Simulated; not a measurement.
# Effective band structure of Sc2Al, part 2 of 2

Wanted: the spectral function A(k,E) of Sc2Al along the parent's path.

DFT, LDA, plane-wave PAW, default files, scalar-relativistic (the session's first sound run).

So far: The structure; Unfolding onto the small cell.

### Step 2. Unfolding onto the small cell (continued)

The intensity has structure finer than the step of the table below, so its rows give means over 2 eV, whole bins alone (the curve runs from -29.6 to 1.43 eV). Peaks (eV: height): Sc L-alpha -0.8: 100.0; Al K-beta -0.9: 99.9; Al K-beta, E along x -1.3: 97.0; Al K-beta, E along y -1.3: 97.0; Al K-beta, E along z -0.9: 116.

Shapes are the site's partial DOS without matrix elements, which overweights lines from ligand s bands. Intensity against emission energy less the core level's binding energy, zero at the Fermi level; means over each step; values in % of the unpolarised maximum:

| emission energy less the core level's binding energy (eV) | Sc L-alpha | Al K-beta | Al K-beta, E along x | Al K-beta, E along y | Al K-beta, E along z | Al L2,3 |
| --- | --- | --- | --- | --- | --- | --- |
| -28 | 0.370 | 1.66 | 1.80 | 1.80 | 1.38 | 0.421 |
| -26 | 0.106 | 0.505 | 0.538 | 0.538 | 0.438 | 0.0997 |
| -24 | 0.0373 | 0.160 | 0.169 | 0.169 | 0.141 | 0.0348 |
| -22 | 0.0284 | 0.104 | 0.108 | 0.108 | 0.0947 | 0.0272 |
| -20 | 0.0288 | 0.0938 | 0.0963 | 0.0963 | 0.0881 | 0.0287 |
| -18 | 0.0333 | 0.101 | 0.103 | 0.103 | 0.0970 | 0.0351 |
| -16 | 0.0418 | 0.122 | 0.123 | 0.123 | 0.118 | 0.0472 |
| -14 | 0.0561 | 0.160 | 0.160 | 0.160 | 0.157 | 0.0698 |
| -12 | 0.0814 | 0.229 | 0.229 | 0.229 | 0.228 | 0.117 |
| -10 | 0.133 | 0.373 | 0.369 | 0.369 | 0.377 | 0.247 |
| -8 | 0.287 | 0.839 | 0.810 | 0.810 | 0.892 | 1.18 |
| -6 | 2.71 | 4.89 | 4.34 | 4.34 | 5.98 | 27.7 |
| -4 | 8.02 | 14.6 | 15.4 | 15.4 | 12.9 | 30.0 |
| -2 | 36.4 | 66.0 | 67.9 | 67.9 | 62.1 | 7.49 |
| 0 | 43.4 | 37.3 | 36.1 | 36.1 | 38.4 | 1.50 |

Window up to 1.8 eV. Shell moments, by row:

| element | shell | occupied states an atom | centre of occupied part (eV) | rms width of occupied part (eV) | centre up to the window's top (eV) | rms width up to the window's top (eV) |
| --- | --- | --- | --- | --- | --- | --- |
| Sc | 4s | 0.6056 | -4.227 | 3.794 | -3.628 | 3.946 |
| Sc | 3p | 5.938 | -27.87 | 0.1078 | -27.87 | 0.1078 |
| Sc | 4p* | 0.1193 | -1.719 | 1.669 | -0.459 | 1.791 |
| Sc | 3d | 1.906 | -1.579 | 2.514 | -0.09365 | 2.056 |
| Al | 3s | 1.143 | -4.947 | 2.576 | -4.772 | 2.733 |
| Al | 3p | 2.666 | -2.38 | 4.124 | -2.029 | 4.032 |

Shapes are the site's partial DOS without matrix elements, which overweights lines from ligand s bands. Emission peaks, by row:

| line | energy (eV) | height (%) |
| --- | --- | --- |
| Sc L-alpha | -4.7 | 13.73 |
| Sc L-alpha | -0.75 | 100 |
| Sc L-alpha | -0.15 | 68.69 |
| Al K-beta | -4.85 | 8.519 |
| Al K-beta | -0.9 | 100 |
| Al K-beta, E along x | -4.8 | 7.375 |
| Al K-beta, E along x | -1.3 | 97.14 |
| Al K-beta, E along y | -4.8 | 7.375 |
| Al K-beta, E along y | -1.3 | 97.14 |
| Al K-beta, E along z | -4.9 | 10.91 |
| Al K-beta, E along z | -2.4 | 59.73 |
| Al K-beta, E along z | -0.85 | 116.6 |
| Al L2,3 | -4.75 | 100 |
| Al L2,3 | -2.5 | 11.56 |

Valence density in the ac plane at fractional y = 0.333, with atoms of Sc and Al within 0.2 Å of it. It is the smooth field of the valence electrons, not physical close to the nuclei.

Ten steps, logarithmic in the rise over the least value, from '0' (0.1 e/Å³) to '9' (7.3 e/Å³), each cell a mean:
```
00000111111111
10001112222211
11111122111221
11111122000122
11111122000122
11111122111221
10001112222211
00000111111111
01110001111100
11111001232110
11111113566411
11111126898631
11111136999731
11111125898631
11111113566411
11111001222110
00110001111100
```
Columns run along a (4.9 Å), rows up along c (6.2 Å). Atoms in or near the plane, at fractional coordinates: Sc at (0.67, 0.25), Al at (0.67, 0.75).

Electrostatic potential energy in the ac plane at fractional y = 0.333, with atoms of Sc and Al within 0.2 Å of it. With pseudopotentials it is smooth inside the atoms' cores, unlike the true potential.

Ten even steps from '_' (-36 eV) to '@' (11 eV), each cell a mean:
```
@@@@@@@@@@@@@@@@@@@@@@@@@@@@
@@@@@@@@@@@@@@%%######%%@@@@
@@@@@@@@@@@@@@##********%%@@
@@@@@@@@@@@@%%****%%##**%%@@
@@@@@@@@@@@@%%****%%##**%%@@
@@@@@@@@@@@@@@##++**++**%%@@
@@@@@@@@@@@@@@@@%%####%%@@@@
@@@@@@@@@@@@@@@@@@@@@@@@@@@@
@@@@@@@@@@@@@@@@@@@@@@@@@@@@
@@@@@@@@@@@@@@@@%%##%%%%@@@@
@@@@@@@@@@@@@@##++--==##%%@@
@@@@@@@@@@@@%%++______==##@@
@@@@@@@@@@@@##--______::##@@
@@@@@@@@@@@@%%++..____==##@@
@@@@@@@@@@@@@@##++--==##%%@@
@@@@@@@@@@@@@@@@%%##%%%%@@@@
@@@@@@@@@@@@@@@@@@@@@@@@@@@@
```
Columns run along a (4.9 Å; values clipped at the 3rd and 97th percentile), rows up along c (6.2 Å). Atoms in or near the plane, at fractional coordinates: Sc at (0.67, 0.25), Al at (0.67, 0.75).

ELF in the ac plane at fractional y = 0.333, with atoms of Sc and Al within 0.2 Å of it. It is the smooth field of the valence electrons, not physical close to the nuclei.

Ten even steps from '_' (0.09) to '@' (0.78), each cell a mean:
```
--..__..::++##############++
==......--**%%%%##**##%%%%##
++::..::++##@@##::__::**@@%%
**--::::++%%@@++__::__--%%%%
**--::::++%%@@++__..__--%%%%
++::..::==##@@##--__::**@@%%
==..__..--**%%%%%%####%%%%##
--..__..::++##############++
--......::======--::----====
==------====::____..____..--
**********==__..++%%**::__--
##@@@@@@%%--..++%%**%%##..::
##@@@@@@%%--..####__++%%::::
##%%@@@@%%--__++%%**%%**..::
**********==__..++##**::__--
==------====::____..____..--
--......::==++==--::--======
```
Columns run along a (4.9 Å), rows up along c (6.2 Å). Atoms in or near the plane, at fractional coordinates: Sc at (0.67, 0.25), Al at (0.67, 0.75).

The spectra weight each projected shell by its atomic cross section (Dirac–Hartree–Slater) and angular factor, for unpolarised light with the analyser at 54.7° from the beam. Broadening, on top of any smearing of the DOS itself: a Gaussian of 0.15 eV and a Lorentzian of 0.05 eV plus 0.05 times the binding energy (full widths), Fermi edge at 300 K. Curves are cut 10 eV under the photon energy, above any shell that the free atom's threshold puts out of reach, or at the lower edge of the window: 11.2 eV at 21.2 eV, 29.6 eV at 60 eV, 29.6 eV at 600 eV, 29.6 eV at 1486.7 eV and 29.6 eV at 8047.8 eV. A star in tables and legends marks shells that hold the states left over by the projection (0.7 % of the filled ones), a stand-in for orbitals that the files don't project on. Dipole terms alone, which is rough above 3 keV; no background, satellites or final-state effects.

Share of each shell in the spectrum's area (%), by photon energy:

| shell | 21.2 eV | 60 eV | 600 eV | 1486.7 eV | 8047.8 eV |
| --- | --- | --- | --- | --- | --- |
| Sc 4s | 0.8 | 0.8 | 0.8 | 1.4 | 5.6 |
| Sc 3p | 0.0 | 27.1 | 93.0 | 94.2 | 88.2 |
| Sc 3d | 96.1 | 66.1 | 3.5 | 1.3 | 0.2 |
| Al 3s | 1.4 | 2.1 | 1.6 | 2.4 | 5.7 |
| Al 3p | 1.5 | 3.8 | 1.0 | 0.6 | 0.3 |

Cross sections used, in Mb an electron:

| shell | 21.2 eV | 60 eV | 600 eV | 1486.7 eV | 8047.8 eV |
| --- | --- | --- | --- | --- | --- |
| Sc 4s | 0.085 | 0.041 | 0.0012 | 2.0e-4 | 4.0e-6 |
| Sc 3p | - | 0.15 | 0.015 | 0.0015 | 7.2e-6 |
| Sc 3d | 3.1 | 1.0 | 0.0016 | 5.7e-5 | 4.6e-8 |
| Al 3s | 0.15 | 0.11 | 0.0025 | 3.5e-4 | 4.3e-6 |
| Al 3p | 0.070 | 0.084 | 6.3e-4 | 4.0e-5 | 1.0e-7 |

States with weight above 0.08 nearest the zero at Γ of the zone, within the window kept, -7.1 to 2.1 eV (levels that the program groups as degenerate share a row):

| E (eV) | weight, total |
| --- | --- |
| -7.05 | 0.92 |
| -4.33 | 0.24 |
| -1.75 | 1.09 |
| -0.67 | 0.96 |
| -0.63 | 1.39 |
| -0.37 | 0.22 |
| -0.05 | 0.96 |
| 1.81 | 0.65 |
| 1.95 | 0.80 |

States with weight above 0.08 nearest the zero at M of the zone, within the window kept, -7.1 to 2.1 eV (levels that the program groups as degenerate share a row):

| E (eV) | weight, total |
| --- | --- |
| -1.17 | 0.11 |
| -1.12 | 0.64 |
| -1.01 | 0.18 |
| -0.77 | 0.89 |
| 0.24 | 0.16 |
| 0.35 | 0.70 |
| 0.80 | 0.96 |
| 1.10 | 0.26 |
| 1.22 | 0.27 |
| 1.33 | 0.73 |

States with weight above 0.08 nearest the zero at K of the zone, within the window kept, -7.1 to 2.1 eV (levels that the program groups as degenerate share a row):

| E (eV) | weight, total |
| --- | --- |
| -1.94 | 0.24 |
| -1.03 | 0.12 |
| -1.03 | 0.12 |
| -0.89 | 0.09 |
| 0.18 | 0.91 |
| 0.59 | 1.47 |
| 1.26 | 0.85 |
| 1.43 | 0.16 |
| 1.43 | 0.16 |
| 1.53 | 0.30 |

States with weight above 0.08 nearest the zero at A of the zone, within the window kept, -7.1 to 2.1 eV (levels that the program groups as degenerate share a row):

| E (eV) | weight, total |
| --- | --- |
| -4.33 | 0.76 |
| -2.66 | 0.94 |
| -1.75 | 0.91 |
| -0.63 | 0.61 |
| -0.37 | 1.78 |
| -0.05 | 1.04 |
| 1.81 | 0.35 |
| 1.95 | 1.20 |

At this lattice the functional leaves a pressure of -4.6 GPa, which narrows the bands against the functional's own equilibrium. At the Fermi level the DOS is 8.58 states/eV a cell, and on the broadened curves Sc 3d holds 83 % of the total there.

### Step 3. With r²SCAN

This step: DFT, r2SCAN, plane-wave PAW, default files, scalar-relativistic.

The run is repeated with r²SCAN on the same cell, to see how much the levels hang on the functional.

input.yaml

```yaml
crystal:
  lattice:
    - [4.8926114005, 0.0, 0.0]
    - [-2.4463057002, 4.2371257637, 0.0]
    - [0.0, 0.0, 6.16142057]
  atoms:
    - { symbol: Sc, position: [0.6666666667, 0.3333333333, 0.25] }
    - { symbol: Sc, position: [0.3333333333, 0.6666666667, 0.75] }
    - { symbol: Sc, position: [0.0, 0.0, 0.5] }
    - { symbol: Sc, position: [0.0, 0.0, 0.0] }
    - { symbol: Al, position: [0.6666666667, 0.3333333333, 0.75] }
    - { symbol: Al, position: [0.3333333333, 0.6666666667, 0.25] }
kpoints:
  mp_grid: { grid: [12, 12, 6] }
scf:
  occupations: { method: fermi_dirac, width: 0.05 }
  n_extra_bands: 10
hamiltonian:
  xc: r2scan
  pseudopotentials: { kind: paw }
output:
  forces: true
  stress: true
  eigenstates:
    kpoints:
      - [0.0, 0.0, 0.0]
      - [0.05, 0.0, 0.0]
      - [0.1, 0.0, 0.0]
      - [0.15, 0.0, 0.0]
      - [0.2, 0.0, 0.0]
      - [0.25, 0.0, 0.0]
      # [... 33 more points ...]
      - [0.0, 0.0, -0.14285714]
      - [0.0, 0.0, -0.07142857]
    e_range: [-9.0, 4.0]
    unfold: { supercell_matrix: [[1, 0, 0], [0, 1, 0], [0, 0, 2]] }
```

Command:

```console
$ dft run input.yaml --threads 4 --pin off --max-ram 10240MiB --backend cpu --events-out ev --progress --plain --runs-dir out
```

Numbers of over 12 decimals in the logs are rounded to 6 here.

The log of the run:

```text
[...]
Crystal: 6 atoms, lattice volume = 127.730 Å³
Basis set: ecut = 500 eV, 3221 PW (Γ), exchange–correlation on 144×144×180 points (64 copies of the dense FFT grid, shifted against one another)
Bands: 35, of which v1, the nominal top of the filled ones, is band 25 counted from 1 (24 counted from 0)
Symmetry: 24 space group operations
[...]
k-points: 76 of 864
[...]
SCF iter   1: F=—  HF=-9645.437767 eV  |F-HF|=—  |Δ(HF+E_count)|=         —  Δρ=1.12e-2  dr2=2.01e-1  dr2_τ=2.13e-2  ethr=1.77e-3  ⟨swp⟩=6.1  Hψ=11571  notcnv=0  defer=11
[...]
SCF iter   8: F=-9645.518897 eV  HF=-9645.518897 eV  |F-HF|=1.50e-9  |Δ(HF+E_count)|=   5.49e-8  Δρ=2.16e-6  dr2=7.88e-9  dr2_τ=4.42e-10  ethr=2.00e-10  ⟨swp⟩=9.3  Hψ=9464  notcnv=0
SCF 1 converged in 8 iterations: F = -9645.518897 eV  dr2 = 7.88e-9
[...]
NSCF: frozen V_eff on 41 k-points
SCF converged after 8 iterations
Free energy (F): -9645.518897 eV
[...]
Internal energy: -9645.461766 eV  (E = F + TS)
E sigma→0 (E₀):  -9645.490332 eV
Entropy (-TS):   -0.057132 eV (-9.522 meV/atom)
Fermi energy:    9.218155 eV
[...]
--- Stress (GPa, compression-positive) ---
       -0.183182       0.000000      -0.000000
        0.000000      -0.183182       0.000000
       -0.000000       0.000000       0.011035
  P = ⅓ Tr σ = -0.1184 GPa (-1.184 kbar)
--- Band table (eV; the first three rows and the last of 76) ---
  k-point 0: bands = [... 21 lower, 8.4411, 8.4411, 8.5477, 8.8540, 8.8540, 9.1551, 9.1551, 11.1826, ... 6 higher]
  k-point 1: bands = [... 21 lower, 8.1966, 8.1966, 8.5956, 9.0698, 9.0698, 9.1888, 9.1888, 11.1856, ... 6 higher]
  k-point 2: bands = [... 21 lower, 7.8613, 7.8613, 8.5386, 9.2716, 9.2716, 9.2891, 9.2891, 10.6863, ... 6 higher]
  k-point 75: bands = [... 21 lower, 6.5381, 8.5400, 8.5400, 9.5756, 9.5756, 9.9122, 9.9122, 10.4737, ... 6 higher]
```

Run time: 17 s. Hardware: 4 threads of Arm Neoverse V1, shared host; peak memory 0.84 GiB; 66 s of CPU time.

This step gave:

- free energy: -9645.5189 eV
- energy at zero smearing: -9645.4903 eV
- smearing term TS: 0.05713 eV
- Fermi energy: 9.218 eV
- pressure: -0.1184 GPa

A(k,E), total over k along the path and E. Zero: Fermi level.

Values in eV⁻¹, 12 rows by 16 columns, each cell a mean:
```
2.25 2.52 1.77 1.73 1.86 2.09 2.45 2.19 1.78 1.11 1.56 1.59 1.99 1.29 1.08 1.44
0.31 0.73 1.80 1.92 1.65 1.27 0.59 0.31 0.49 0.80 0.47 0.27 0.48 1.94 2.39 2.13
0.84 1.34 1.17 1.25 1.88 1.73 1.30 0.79 1.13 1.65 1.69 1.09 1.02 1.26 1.19 0.80
2.07 1.09 0.86 0.81 0.38 0.63 1.16 2.22 1.81 0.88 1.07 2.24 2.32 1.83 1.41 1.78
1.25 1.19 1.12 0.78 0.42 0.47 1.10 1.18 1.42 2.20 1.64 0.78 0.89 1.51 2.52 2.26
0.47 0.72 0.19 0.26 0.39 0.80 0.91 0.45 0.45 0.23 0.69 0.78 0.98 0.83 0.31 0.82
0.09 0.17 0.53 0.63 0.83 0.54 0.10 0.10 0.07 0.06 0.09 0.47 0.29 0.31 0.40 0.19
0.23 0.33 0.21 0.16 0.21 0.33 0.31 0.22 0.07 0.04 0.11 0.61 0.58 0.25 0.08 0.07
0.06 0.12 0.76 1.25 1.33 0.48 0.09 0.06 0.12 0.07 0.56 0.18 0.12 0.21 0.30 0.34
0.05 0.29 0.62 0.27 0.16 0.66 0.17 0.05 0.08 0.61 0.24 0.03 0.03 0.10 0.08 0.05
0.73 0.59 0.06 0.04 0.03 0.10 0.70 0.72 0.76 0.33 0.09 0.07 0.08 0.03 0.02 0.02
0.15 0.05 0.02 0.02 0.02 0.02 0.06 0.16 0.10 0.03 0.02 0.02 0.01 0.01 0.01 0.01
```
Columns: k along the path (Å⁻¹) from 0 to 4.21; rows upwards: E (eV) from -8.7 to 2.68.

Peaks of A(k,E) at the labelled points: for each region the eleven nearest the zero at most, each over 6 % of that point's highest, and the highest may be left out; weight and spread sum the levels within three half widths or 0.3 eV, so near peaks share levels. Peaks of the spectral function, the first 40 of 52 rows:

| point | weight on | E (eV) | A (1/eV) | weight near the peak | rms spread of levels (eV) |
| --- | --- | --- | --- | --- | --- |
| Γ | total | -7.62 | 1.976 | 0.928 | 0 |
| Γ | total | -4.66 | 0.509 | 0.227 | 0 |
| Γ | total | -1.98 | 2.53 | 1.144 | 0 |
| Γ | total | -0.74 | 4.707 | 2.575 | 0.111 |
| Γ | total | -0.08 | 2.258 | 1.09 | 0.117 |
| Γ | total | 2.14 | 2.748 | 2.211 | 0.188 |
| Γ | total | 2.42 | 2.472 | 1.555 | 0.137 |
| M | total | -5.84 | 2.01 | 0.867 | 0 |
| M | total | -5.38 | 1.834 | 0.772 | 0 |
| M | total | -3.56 | 1.225 | 0.556 | 0 |
| M | total | -1.14 | 3.459 | 1.873 | 0.122 |
| M | total | 0.46 | 1.829 | 0.828 | 0.088 |
| M | total | 0.98 | 2.682 | 2.015 | 0.202 |
| M | total | 1.4 | 2.752 | 2.28 | 0.209 |
| M | total | 2.18 | 3.005 | 1.325 | 0.022 |
| M | total | 2.68 | 1.645 | 0.641 | 0 |
| K | total | -5.4 | 3.422 | 1.602 | 0 |
| K | total | -3.64 | 2.08 | 0.957 | 0 |
| K | total | -2.14 | 1.108 | 0.488 | 0 |
| K | total | -1.32 | 0.592 | 0.304 | 0.177 |
| K | total | -0.92 | 0.352 | 0.304 | 0.177 |
| K | total | 0.18 | 2.28 | 0.904 | 0 |
| K | total | 0.66 | 3.393 | 1.45 | 0 |
| K | total | 1.46 | 2.649 | 1.481 | 0.097 |
| K | total | 2.14 | 3.32 | 1.888 | 0.13 |
| A | total | -4.66 | 1.672 | 0.773 | 0 |
| A | total | -3.06 | 2.058 | 0.938 | 0 |
| A | total | -1.98 | 1.932 | 0.856 | 0 |
| A | total | -0.74 | 1.925 | 2.425 | 0.178 |
| A | total | -0.36 | 4.49 | 3.536 | 0.239 |
| A | total | -0.08 | 3.258 | 2.91 | 0.146 |
| A | total | 2.14 | 3.018 | 1.789 | 0.129 |
| L | total | -5.84 | 0.346 | 0.133 | 0 |
| L | total | -5.38 | 0.534 | 0.228 | 0 |
| L | total | -3.56 | 1 | 0.444 | 0 |
| L | total | -1.78 | 2.605 | 1.815 | 0.148 |
| L | total | -1.5 | 3.083 | 3.122 | 0.245 |
| L | total | -1.26 | 3.299 | 2.208 | 0.146 |
| L | total | -0.78 | 2.449 | 1.389 | 0.177 |
| L | total | 0.24 | 2.227 | 1.172 | 0.102 |

Levels are drawn here with a half width of 0.15 eV, so heights of A(k,E) don't compare between steps with other widths.

### Step 4. What came out

| Quantity | Value |
| --- | --- |
| least gap of the main run, on its meshes and path | under 0.05 eV or none |
| weight of the stored levels near the edges (6 eV each way at most) held by levels of under half a state | 21 %, in 6.6 levels a point |
| strongest listed peak within 13 eV of the zero, at 1486.7 eV | 4.8 eV binding, mostly Al 3s |
| strongest listed peak within 13 eV of the zero, at 21.2 eV | 0.8 eV binding, mostly Sc 3d |
| Sc 3d centre of the filled part | -1.58 eV (1.9 states an atom) |

In Sc2Al, 45 % of the unfolded weight of the stored levels near the edges (6 eV each way at most) lies in levels of weight 0.8 or more, which follow one band of the small cell, and 21 % in levels under 0.5; close or degenerate levels can share a band's weight without a visible splitting, and the cell has no clear gap on its mesh. At 21.2 eV the valence spectrum has its highest listed peaks within 10.8 eV at 0.1 eV (Sc 3d), 0.8 eV (Sc 3d) and 1.4 eV (Sc 3d). At 1486.7 eV the valence spectrum has its highest listed peaks within 13 eV at 0.1 eV (Sc 3d), 0.8 eV (Sc 3d), 1.4 eV (mixed, Sc 3d leading), 2.5 eV (mixed, Sc 4s leading) and 4.8 eV (Al 3s), and the deeper Sc 3p line at 27.9 eV is higher still (without the spin–orbit splitting that a measurement shows). The shell named is the one with most of the intensity, cross sections included, not always the one with most states there. The structure comes from a computed Materials Project entry, not from a measurement. The small cell is a construct: the lattice that results if the sites told apart by the superstructure are taken as alike. No such crystal need exist. Point labels of the unfolded spectra are those of the small cell's ideal zone; band tables of other cells use their own zones, and a strained cell shifts the points a little. In an ordered cell, fractional weights come from the new period, which folds the small cell's bands onto each other and mixes them.

[Logs are printed without paths, hosts, clocks, repeated set-up lines and the standing remarks that a program may print on its own settings, such as how far it seeks lower states.]

[Hosts, paths, dates, database ids (printed as entryN), source tags and the programs' standing remarks are cut or masked in the printed files.]

[Maps of the electrostatic potential energy from the program leave out the sawtooth potential of an applied field or a dipole correction, so their vacuum need not be flat; work functions include it.]
